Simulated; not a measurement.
# Resistivity anisotropy of hexagonal ruthenium at 300 K, and the value for an untextured polycrystal

Ruthenium is of interest for very narrow conductors in integrated circuits. Its crystal is hexagonal close-packed, so the resistivity along the c axis, $\rho_c$, may differ from that in the basal plane, $\rho_a$. Whoever deposits a film needs to know how large the difference is, whether it comes from the Fermi velocities or from the scattering, and what remains of it when the grains point in all directions. The first attempt at the anisotropy below contains an error, which a check exposes and which is then corrected.

## From the Fermi surface to a resistivity

For a current along $x$, the Drude form is

$$\sigma=\varepsilon_0\omega_p^2\tau,\qquad \omega_p^2=\frac{e^2}{\varepsilon_0V}\sum v_x^2\,\delta(\varepsilon-E_F).$$

The sum runs over bands and spins and is averaged over wavevectors; $V$ is the cell volume. This Fermi-surface average replaces $ne^2/m$ of the free-electron gas.

The scattering rate follows from the Boltzmann equation. The first approximation is to let the field shift the Fermi surface rigidly, which is the lowest-order variational solution of Ziman:

$$\frac1\tau=\frac{4\pi k_BT}{\hbar}\int\frac{d\omega}{\omega}\,\alpha^2F_{tr}(\omega)\left[\frac{x/2}{\sinh(x/2)}\right]^2,\qquad x=\frac{\hbar\omega}{k_BT}.$$

Here $\alpha^2F_{tr}$ is the phonon spectrum weighted by the electron–phonon coupling and by the change of velocity along the current. Its integral defines $\lambda_{tr}=2\int d\omega\,\alpha^2F_{tr}/\omega$.

The second approximation is to expand the square bracket, with its power, to $1-x^2/12$, which is valid when the phonon energies do not much exceed $k_BT$. With $\omega_2$ the root-mean-square frequency under the weight $\alpha^2F_{tr}/\omega$,

$$\rho=\frac{\hbar\,(\hbar/\tau)}{\varepsilon_0(\hbar\omega_p)^2},\qquad \frac{\hbar}{\tau}=2\pi\lambda_{tr}k_BT\left[1-\frac{(\hbar\omega_2)^2}{12(k_BT)^2}\right].$$

A third, smaller approximation is to use one mean $\omega_2$ for both axes.

The inputs are computed by density-functional theory; starting structures of one or more of the runs came from the Crystallography Open Database.

| quantity | symbol | value | unit | origin |
| --- | --- | --- | --- | --- |
| transport coupling constant in the basal plane | $\lambda_{tr,a}$ | 0.5041 | – | computed [1] |
| Drude plasma energy in the basal plane | $\hbar\omega_{p,a}$ | 8.368 | eV | computed [1] |
| transport coupling constant along c | $\lambda_{tr,c}$ | 0.4627 | – | computed [1] |
| Drude plasma energy along c | $\hbar\omega_{p,c}$ | 9.295 | eV | computed [1] |
| root-mean-square phonon energy of the transport Eliashberg function, mean of the axes | $\hbar\omega_{2,tr}$ | 24.0 | meV | computed [1] |
| temperature | $T$ | 300 | K | chosen condition |
| meshes of the full calculation: k mesh of the density; phonon wavevectors solved; fine mesh of the Fermi-surface sums (the scattering mesh) | $\text{meshes}$ | 12×12×6; 3×3×2; 24×24×12 | – | computed [1] |
| mean resistivity at 300 K on a scattering mesh of half the divisions, relative to the full mesh (a gauge of the mesh error) | $\delta_{mesh}$ | 5.9 | % | computed [1] |
| volume per atom of the cell used | $V_{calc}$ | 13.76 | Å³ | computed [1] |
| volume per atom of the measured cell | $V_{exp}$ | 13.57 | Å³ | cell of a diffraction study, from a crystallographic database (temperature not stated) |

[1] Computed: unnamed code, DFT PBE, scalar-relativistic, plane waves, PAW.

Constants: $k_B$ = 8.6173×10⁻⁵ eV/K; $\varepsilon_0$ = 8.8542×10⁻¹² F/m; $\hbar$ = 6.5821×10⁻¹⁶ eV s.

## The two resistivities

The thermal energy is

$$k_BT=8.6173\times10^{-5}\ \text{eV/K}\times300\ \text{K}\times10^3\ \text{meV/eV}=25.85\ \text{meV}.$$

The phonon correction uses $(24.0/25.85)^2=0.8620$, so the bracket is $1-0.8620/12=0.9282$. The next term of the expansion, $x^4/240$, would add only about 0.003.

Everything common to the two axes is collected in one factor. With $\hbar$ in eV s and energies in eV, the quotient has the unit Ω m eV², and $10^8$ converts Ω m to µΩ cm:

$$u=\frac{6.5821\times10^{-16}\times2\pi\times25.85\times10^{-3}\times0.9282}{8.8542\times10^{-12}}\times10^8=1121\ \mu\Omega\,\text{cm eV}^2.$$

Then $\rho=u\lambda_{tr}/(\hbar\omega_p)^2$ gives

$$\rho_a=\frac{1121\times0.5041}{8.368^2}=8.070\ \mu\Omega\,\text{cm},$$

$$\rho_c=\frac{1121\times0.4627}{9.295^2}=6.004\ \mu\Omega\,\text{cm}.$$

## Separating velocities from scattering

In the ratio of the two resistivities the factor $u$ cancels. What remains is a ratio of couplings, for the scattering, and a ratio of plasma energies, for the velocities:

$$\frac{\rho_c}{\rho_a}=\frac{\lambda_{tr,c}}{\lambda_{tr,a}}\,\frac{\omega_{p,a}}{\omega_{p,c}}=\frac{0.4627}{0.5041}\times\frac{8.368}{9.295}=0.826.$$

On this reading the velocities lower the ratio by about 10 % and the scattering by about 8 %, so the two would matter almost equally.

The same ratio can be taken directly from the resistivities already found:

$$\frac{\rho_c}{\rho_a}=\frac{6.004}{8.070}=0.744.$$

The two results should be identical apart from rounding, and they are not. The couplings enter both routes to the first power. The plasma energies were squared in $\rho_a$ and $\rho_c$, but not in the separated ratio, and there lies the fault.

The square has a physical reason. The velocity along the field acts twice: it determines how strongly the field changes the occupation of a state, and again how much current that state carries. The conductivity therefore goes with $\omega_p^2$, and the two factors are

$$\left(\frac{\omega_{p,a}}{\omega_{p,c}}\right)^2=\left(\frac{8.368}{9.295}\right)^2=0.810,\qquad \frac{\lambda_{tr,c}}{\lambda_{tr,a}}=\frac{0.4627}{0.5041}=0.918.$$

Their product is 0.744, in accord with the direct ratio. The velocities alone lower the ratio by 19 % and the scattering alone by 8 %. The velocities thus set most of the anisotropy.

## The untextured polycrystal

Grains in series and grains in parallel give the upper and lower bounds:

$$\rho_{series}=\frac{2\times8.070+6.004}{3}=7.381\ \mu\Omega\,\text{cm},$$

$$\rho_{parallel}=\frac{3}{2/8.070+1/6.004}=7.240\ \mu\Omega\,\text{cm}.$$

For a value between them, Bruggeman's effective medium treats each grain as a sphere embedded in the average material and requires $\sum_i(\sigma_i-\sigma)/(\sigma_i+2\sigma)=0$ over the three axes. For a uniaxial crystal the positive root is

$$\sigma=\frac{\sigma_a+\sqrt{\sigma_a^2+8\sigma_a\sigma_c}}{4}.$$

In terms of the resistivities,

$$\rho_{poly}=\frac{4}{1/8.070+\sqrt{1/8.070^2+8/(8.070\times6.004)}}=7.290\ \mu\Omega\,\text{cm}.$$

The bounds lie only about 0.14 µΩ cm apart, so the choice of average matters little.

## Against the full Boltzmann solution

The reference is an iterative solution of the linearised Boltzmann equation at the same level of density-functional theory. It drops the assumption of a rigid shift. It is not a measurement, and it does not test the electronic structure or the harmonic phonons at fixed volume, though that volume is close to the measured one.

| quantity | by hand | reference | unit | hand value less reference |
| --- | --- | --- | --- | --- |
| anisotropy ρ_c/ρ_a | 0.744 | 0.759 (a) | – | −0.015 (−2.0 %) |
| polycrystal, against the same average of the full solution's two values | 7.290 | 6.909 (a) | µΩ cm | +0.38 (+5.5 %) |

(a) Full calculation, as in [1].

The estimated anisotropy ratio is 2.0 % below the reference, and the polycrystal value is 5.5 % above it. Halving the divisions of the scattering mesh changes the mean resistivity by 5.9 %, and the run's own strict test marks the couplings and the resistivity as not yet converged. This doubt concerns the absolute size of both values, which rest on the same mesh. It does not explain the difference between them: the full calculation's own lowest-order variational solution nearly coincides with the hand estimate, so the excess comes from the rigid shift. Its sign is the expected one, since a trial distribution in the variational method can only overestimate the resistivity for given scattering.

## What the agreement says about ruthenium

Freeing the electron distribution from the rigid shift hardly alters the anisotropy. In this calculation the preference for the c axis is therefore already present in the Fermi-surface averages, chiefly in the velocities. The share due to scattering is less secure, because an 8 % difference between the couplings is not far above the mesh doubt.

A via or line gains if its current runs along c. A film with c normal to its plane has the higher value $\rho_a$ for current in the plane. Textured films and drawn wires accordingly move away from the polycrystal value towards one of the single-crystal values. Scattering at grain boundaries, absent from all three averages, adds to the resistivity and can outweigh the anisotropy in narrow lines. Well below room temperature the expansion in $x$ fails, and the full integral is needed.

Wall times in the study that this comes from, which may hold more runs than are used here (PBE, Ru, 2 atoms, cutoff 420 eV), all on 4 threads of Arm Neoverse V2, shared host:

| run | k-mesh | q-mesh | dense mesh | runs | wall time |
| --- | --- | --- | --- | --- | --- |
| cell relaxation | 12×12×8 | – | – | 2 | 2.5 to 3.3 s each |
| DFPT phonons and electron-phonon coupling | 12×12×6 | 3×3×2 | 24×24×12 | 1 | 6.6 min |
